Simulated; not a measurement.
Entries from a set of simulations; values are calculated unless marked as measured.

```
! title: Angle-resolved view of bilayer T-CdI2
! method: DFT, PBEsol, plane-wave PAW, default files, scalar-relativistic
! program: unnamed code
! settings of one run: cutoff 420 eV, 6×6×1 k-mesh, Fermi-Dirac occupations, smearing width 0.02 eV, photon energies (21.2, 100, 1486.7, 2984.3, 5950) eV, gaussian fwhm 0.1 eV, lorentzian fwhm at zero 0.2 eV, lorentzian slope 0.03 eV per eV, sample temperature 300 K, light linear, emission gaussian fwhm 0.5 eV, emission angle 60 deg from the normal, DOS method Gaussian, spectral half width 0.1 eV, supercell matrix ([1, 0, 0], [0, 1, 0], [0, 0, 1]), primitive lattice ([4.244, 0.0, 0.0], [-2.122, 3.675412, 0.0], [0.0, 0.0, 25.277526]) Å, paw, PAW set soft 2
! cost: 7 runs, 4 min in all on 4 threads of Arm Neoverse V1, shared host (the runs of this entry)
! notes: Spin–orbit coupling is left out, which matters for the heavy atoms here. The affinity uses the Kohn–Sham gap, which is too small, so the true affinity is lower and the true ionisation potential usually higher.
! ionisation potential: 6.29 eV
! electron affinity (Kohn–Sham): 3.88 eV
CELL_PARAMETERS angstrom
4.24400 0.00000 0.00000
-2.12200 3.67541 0.00000
0.00000 0.00000 25.27753
ATOMIC_POSITIONS crystal
I 0.33333 0.66667 0.69431
Cd 0.00000 0.00000 0.62783
I 0.66667 0.33333 0.56149
I 0.33333 0.66667 0.43851
Cd 0.00000 0.00000 0.37217
I 0.66667 0.33333 0.30569
```

[Logs are printed without paths, hosts, clocks, repeated set-up lines and the standing remarks that a program may print on its own settings, such as how far it seeks lower states.]

[Hosts, paths, dates, database ids (printed as entryN), source tags and the programs' standing remarks are cut or masked in the printed files.]

[Maps of the electrostatic potential energy from the program leave out the sawtooth potential of an applied field or a dipole correction, so their vacuum need not be flat; work functions include it.]
